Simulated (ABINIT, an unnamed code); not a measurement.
# Quasiparticle gap of AlBiO3 (R3c) in ABINIT, part 3 of 3

Aim: the G0W0 gap of AlBiO3 (R3c) on LDA, step by step.

ABINIT 10.8.3; LDA and many-body steps on it, plane waves. Known limits of the many-body steps: not at the basis limit; no spin-orbit coupling; coarse k mesh.

So far. Step 4 (Empty states on the mesh, 2×2×2 mesh, 250 bands): On this mesh the gap is 2.979 eV. The earlier step found 2.829 eV, so this mesh misses an edge. Step 5 (Screening, 2×2×2 mesh, 228 bands, screening to 176.9 eV): Local fields lower ε∞ by 11 %. On a Γ-centred mesh this coarse the value itself is usually too large, while a short band sum pulls it down.

## Step 6: Self-energy, 2×2×2 mesh, 228 bands, screening to 176.9 eV

The self-energy is evaluated for the states that the input lists, and the levels follow from it, in one-shot runs by the linearised quasiparticle equation.

This step: G0W0 on LDA, plane waves, norm-conserving pseudopotentials.

File run.abi:

```
acell 3*1.0 Angstrom
rprim 
  2.707567034593 1.563214556293 4.476274562592
  -2.707567034593 1.563214556293 4.476274562592
  0.000000000000 -3.126429112520 4.476274562616
ntypat 3
znucl 13 83 8
natom 10
typat 1 1 2 2 3 3 3 3 3 3
xred 
  0.278610000000 0.278610000000 0.278610000000
  0.778610000000 0.778610000000 0.778610000000
  0.005585000000 0.005585000000 0.005585000000
  0.505585000000 0.505585000000 0.505585000000
  0.549875000000 0.084381000000 0.985051000000
  0.049875000000 0.485051000000 0.584381000000
  0.985051000000 0.549875000000 0.084381000000
  0.485051000000 0.584381000000 0.049875000000
  0.584381000000 0.049875000000 0.485051000000
  0.084381000000 0.985051000000 0.549875000000
pp_dirpath "pseudos"
pseudos "Al.upf, Bi.upf, O.upf"
ecut 42
ngkpt 2 2 2
nshiftk 1
shiftk 0 0 0
kptopt 1
chksymbreak 0
istwfk *1
occopt 1
irdwfk 1
optdriver 4
nband 228
gwcalctyp 0
ecutsigx 42
symsigma 1
nkptgw 2
kptgw 
  0.5000000000 0.5000000000 0.0000000000
  0.0000000000 0.0000000000 0.0000000000
bdgw 
  43 46
  42 46
ecuteps 6.5
irdscr 1
ppmodel 1
indata_prefix "in"
outdata_prefix "out"
tmpdata_prefix "tmp"
```

Run with:

```bash
$ OMP_NUM_THREADS=1 mpirun -n 4 abinit run.abi > log
```

Numbers of over 12 decimals in the logs are rounded to 6 here.

Log:

```text
.Version 10.8.3 of ABINIT. v10.8.2 released Aug 2026.

 Symmetries : space group R3 c (#161); Bravais hR (rhombohedral)
[... echo of the input left out ...]
== DATASET  1 ==================================================================
-   mpi_nproc: 4, omp_nthreads: 1 (-1 if OMP is not activated)

--- !DatasetInfo
iteration_state: {dtset: 1, }
dimensions: {natom: 10, nkpt: 4, mband: 228, nsppol: 1, nspinor: 1, nspden: 1, mpw: 9984, }
cutoff_energies: {ecut:  42.0, pawecutdg:  -1.0, }
electrons: {nelect:   8.80000000E+01, charge:   0.00000000E+00, occopt:   1.00000000E+00, tsmear:   1.00000000E-02, }

 SIGMA: Calculation of the GW corrections

 Based on a program developped by R.W. Godby, V. Olevano, G. Onida, and L. Reining.
 Incorporated in ABINIT by V. Olevano, G.-M. Rignanese, and M. Torrent.
.Using double precision arithmetic ; gwpc =  8

[... cell and pseudopotentials left out ...]
--------------------------------------------------------------------------------

 ==== K-mesh for the wavefunctions ====
 Number of points in the irreducible wedge :     4
[... list of points left out ...]
 Together with  6 symmetry operations and time-reversal symmetry
 yields     8 points in the full Brillouin Zone.

 ==== Q-mesh for screening function ====
 Number of points in the irreducible wedge :     4
[... list of points left out ...]
 Together with  6 symmetry operations and time-reversal symmetry
 yields     8 points in the full Brillouin Zone.

 vcoul_init : cutoff-mode = AUXILIARY_FUNCTION
 q-points for optical limit:   1
     1)      0.000010    0.000020    0.000030
 setmesh: FFT mesh size selected  =    64x   64x   64
          total number of points  =       262144

 Number of electrons calculated from density =   88.0000; Expected =   88.0000
 average of density, n =  0.114715
 r_s =    1.2767
 omega_plasma =   32.6712 [eV]

 === KS Band Gaps ===
  >>>> For spin  1
   Minimum direct gap =   2.9794 [eV], located at k-point      :   0.5000  0.5000  0.0000
   Fundamental gap    =   2.9794 [eV], Top of valence bands at :   0.5000  0.5000  0.0000
                                       Bottom of conduction at :   0.5000  0.5000  0.0000
 SIGMA fundamental parameters:
 PLASMON POLE MODEL  1
 number of plane-waves for SigmaX                 9913
 number of plane-waves for SigmaC and W            609
 number of plane-waves for wavefunctions          9913
 number of bands                                   228
 number of independent spin polarizations            1
 number of spinorial components                      1
 number of k-points in IBZ                           4
 number of q-points in IBZ                           4
 number of symmetry operations                       6
 number of k-points in BZ                            8
 number of q-points in BZ                            8
 number of frequencies for dSigma/dE                 9
 frequency step for dSigma/dE [eV]                0.25
 number of omega for Sigma on real axis              0
 max omega for Sigma on real axis  [eV]           0.00
 zcut for avoiding poles [eV]                     0.10

 EPSILON^-1 parameters (SCR file):
 dimension of the eps^-1 matrix on file            609
 dimension of the eps^-1 matrix used               609
 number of plane-waves for wavefunctions          9913
 number of bands                                   228
 number of q-points in IBZ                           4
 number of frequencies                               2
 number of real frequencies                          1
 number of imag frequencies                          1

 matrix elements of self-energy operator (all in [eV])

 Perturbative Calculation

--- !SelfEnergy_ee
iteration_state: {dtset: 1, }
kpoint     : [   0.500,    0.500,    0.000, ]
spin       : 1
KS_gap     :    2.979
QP_gap     :    3.909
Delta_QP_KS:    0.930
data: !SigmaeeData |
     Band     E0 <VxcDFT>   SigX SigC(E0)      Z dSigC/dE  Sig(E)    E-E0       E
       43   7.073 -19.255 -23.644   4.475   0.785  -0.274 -19.188   0.067   7.141
       44   7.675 -19.286 -22.774   3.698   0.794  -0.259 -19.120   0.166   7.841
       45  10.654 -14.413 -10.190  -2.909   0.834  -0.199 -13.317   1.096  11.750
       46  12.364 -13.689  -8.621  -3.537   0.841  -0.190 -12.402   1.287  13.651

--- !SelfEnergy_ee
iteration_state: {dtset: 1, }
kpoint     : [   0.000,    0.000,    0.000, ]
spin       : 1
KS_gap     :    6.254
QP_gap     :    7.664
Delta_QP_KS:    1.410
data: !SigmaeeData |
     Band     E0 <VxcDFT>   SigX SigC(E0)      Z dSigC/dE  Sig(E)    E-E0       E
       42   7.407 -19.937 -24.560   4.729   0.781  -0.280 -19.854   0.083   7.490
       43   7.407 -19.937 -24.560   4.729   0.781  -0.280 -19.854   0.083   7.490
       44   7.558 -19.529 -23.909   4.489   0.783  -0.278 -19.444   0.085   7.643
       45  13.812 -15.512 -10.176  -3.535   0.830  -0.205 -14.018   1.495  15.307
       46  13.812 -15.512 -10.176  -3.535   0.830  -0.205 -14.018   1.495  15.307

== END DATASET(S) ==============================================================
================================================================================

 -outvars: echo values of variables after computation  --------
           etotal      0.0000000000E+00
            nband         228
             nkpt           4
          spgroup         161
 [... the other variables as echoed above ...]

 Calculation completed.
```

Numbers from this step:

```
G0W0 gap on the points computed              : 3.909 eV
starting gap on the mesh                     : 2.979 eV
k of the valence top                         : 0.5, 0.5, 0
k of the conduction bottom                   : 0.5, 0.5, 0
Z at the valence top                         : 0.794
Z at the conduction bottom                   : 0.834
least direct G0W0 gap on the computed points : 3.909 eV
```

The gap on the mesh goes from 2.98 eV to 3.91 eV, a correction of +0.93 eV. The start differs from the 2.83 eV found before because the two sample other k points.

Limits: finite bands, cutoff and mesh; no spin-orbit coupling; coarse k mesh. v1 is the top filled band, c1 the lowest empty one. The levels before and after the correction (eV, zero at the valence-band top of each column):

|  | conduction bottom | valence top |
| --- | --- | --- |
| Kohn-Sham | 2.98 | 0.00 |
| G0W0 | 3.91 | 0.00 |

|  | level | energy (eV) |
| --- | --- | --- |
| Kohn-Sham | (0.5 0.5 0) v2 | -0.602 |
| Kohn-Sham | (0.5 0.5 0) v1 | 0.000 |
| Kohn-Sham | (0.5 0.5 0) c1 | 2.979 |
| Kohn-Sham | (0.5 0.5 0) c2 | 4.689 |
| G0W0 | (0.5 0.5 0) v2 | -0.700 |
| G0W0 | (0.5 0.5 0) v1 | 0.000 |
| G0W0 | (0.5 0.5 0) c1 | 3.909 |
| G0W0 | (0.5 0.5 0) c2 | 5.810 |

## Step 8: Results

```json
{"LDA gap": "2.83 eV, indirect", "G0W0 gap on the mesh": "3.91 eV", "G0W0 gap over the zone (rigid shift)": "3.76 eV", "GW settings": "2×2×2 mesh, 228 bands, screening to 176.9 eV, Godby-Needs plasmon pole", "known limits": "not at the basis limit; no spin-orbit coupling; coarse k mesh"}
```

In words: G0W0 moves the gap on the mesh from 2.98 eV to 3.91 eV (+0.93 eV), with Z of 0.79 and 0.83 at the edges. The mesh misses the band edges by 0.15 eV in all; a rigid shift gives 3.76 eV for the zone. Local fields lower the RPA ε∞ on this mesh from 8.50 to 7.58; a Γ-centred mesh this coarse tends to raise both, most where the direct gap is narrow, while a short band sum lowers them. Only 2 of the mesh's irreducible points were corrected, so a valley elsewhere could overtake. Bands and cutoff are finite, so the gap is not at the basis limit. The miss can reach some tenths of an eV and take either sign; the mesh is an error of its own. In the G0W0 run levels were corrected at 2 k points alone, so a gap called «on the mesh» is the least over those, and an edge elsewhere would be missed. A denser mesh or path gives a starting gap of 2.83 eV: the GW mesh misses a band edge, so its gaps are not the fundamental one. The 2×2×2 mesh is coarse for this cell, which bears on the long-range parts of exchange and screening. Where an edge is built on 6p states of lead, bismuth or thallium, scalar-relativistic gaps usually stand too wide, by a few tenths to over one eV. The many-body steps are scalar-relativistic: spin-orbit coupling is not in them.

[Paths, hosts, dates, memory and timing lines, banners, echoed tables and standing remarks are left out of the program output.]

[Logs are printed without paths, hosts, clocks, repeated set-up lines and the standing remarks that a program may print on its own settings, such as how far it seeks lower states.]

[Runs of the session that timed out or met a known fault of the program may be left out.]

[Hosts, paths, dates, database ids (printed as entryN), source tags and the programs' standing remarks are cut or masked in the printed files.]

[G0W0 gaps are taken among the corrected bands and points alone; a level outside them can change the order at an edge.]

[Where the unnamed code stands beside ABINIT at settings called matched, ABINIT's density can come from a denser mesh and the files from another edition; pairs whose starting gaps differed by over 0.03 eV were left out, so agreement reads better than it is.]
